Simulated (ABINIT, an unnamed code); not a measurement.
MgO (P6_3mc), treated twice.

```
Mg O
1.0
     3.30779    0.00000    0.00000
    -1.65389    2.86463    0.00000
     0.00000    0.00000    4.98288
Mg O
2 2
Cartesian
  0.0000 1.9098 0.0108
  1.6539 0.9549 2.5022
  0.0000 1.9098 2.0053
  1.6539 0.9549 4.4968
```

The cell and positions are those that the Materials Project relaxed with its own functionals (PBE, PBE+U or r2SCAN), kept fixed. This is not the form that MgO usually takes at ambient conditions.

The first (ABINIT, G0W0 on PBEsol, norm-conserving files, 3×3×2 mesh, 73 bands, screening to 141.5 eV, Godby-Needs plasmon pole) moved the gap on the mesh from 3.36 eV to 5.31 eV.

Q: What gap does the second give (ABINIT, one-shot COHSEX on PBEsol, norm-conserving files, 3×3×2 mesh, 73 bands, screening to 141.5 eV, static)?

7.00 eV, that is +1.69 eV from the first. The static limit lacks the factor Z and usually overshoots.

In the one-shot COHSEX run levels were corrected at 1 k point alone, so a gap called «on the mesh» is the least over those, and an edge elsewhere would be missed.

The 3×3×2 mesh is coarse for this cell, which bears on the long-range parts of exchange and screening.

Measured cost of this study's runs, whether or not they are used above (ABINIT, PBEsol, MgO, 4 atoms, cutoff 38 Ha), all on 4 MPI ranks of Arm Neoverse V1, shared host:

| run | k-mesh | bands | screening cutoff | frequencies | wall time |
| --- | --- | --- | --- | --- | --- |
| SCF | 6×6×4 | – | – | – | 17 s |
| states at fixed density | 3×3×2 | 164 | – | – | 62 s |
| screening | 3×3×2 | 73 | 5.2 Ha | plasmon pole | 9 s |
| G0W0 self-energy | 3×3×2 | 73 | 5.2 Ha | plasmon pole | 3.3 s |
| one-shot COHSEX self-energy | 3×3×2 | 73 | 5.2 Ha | – | 2.3 s |

Each time is that of one step. Some steps read the files of earlier runs, which need not all be listed here.

[Paths, hosts, dates, memory and timing lines, banners, echoed tables and standing remarks are left out of the program output.]

[Logs are printed without paths, hosts, clocks, repeated set-up lines and the standing remarks that a program may print on its own settings, such as how far it seeks lower states.]

[Runs of the session that timed out or met a known fault of the program may be left out.]

[Hosts, paths, dates, database ids (printed as entryN), source tags and the programs' standing remarks are cut or masked in the printed files.]

[G0W0 gaps are taken among the corrected bands and points alone; a level outside them can change the order at an edge.]

[Where the unnamed code stands beside ABINIT at settings called matched, ABINIT's density can come from a denser mesh and the files from another edition; pairs whose starting gaps differed by over 0.03 eV were left out, so agreement reads better than it is.]
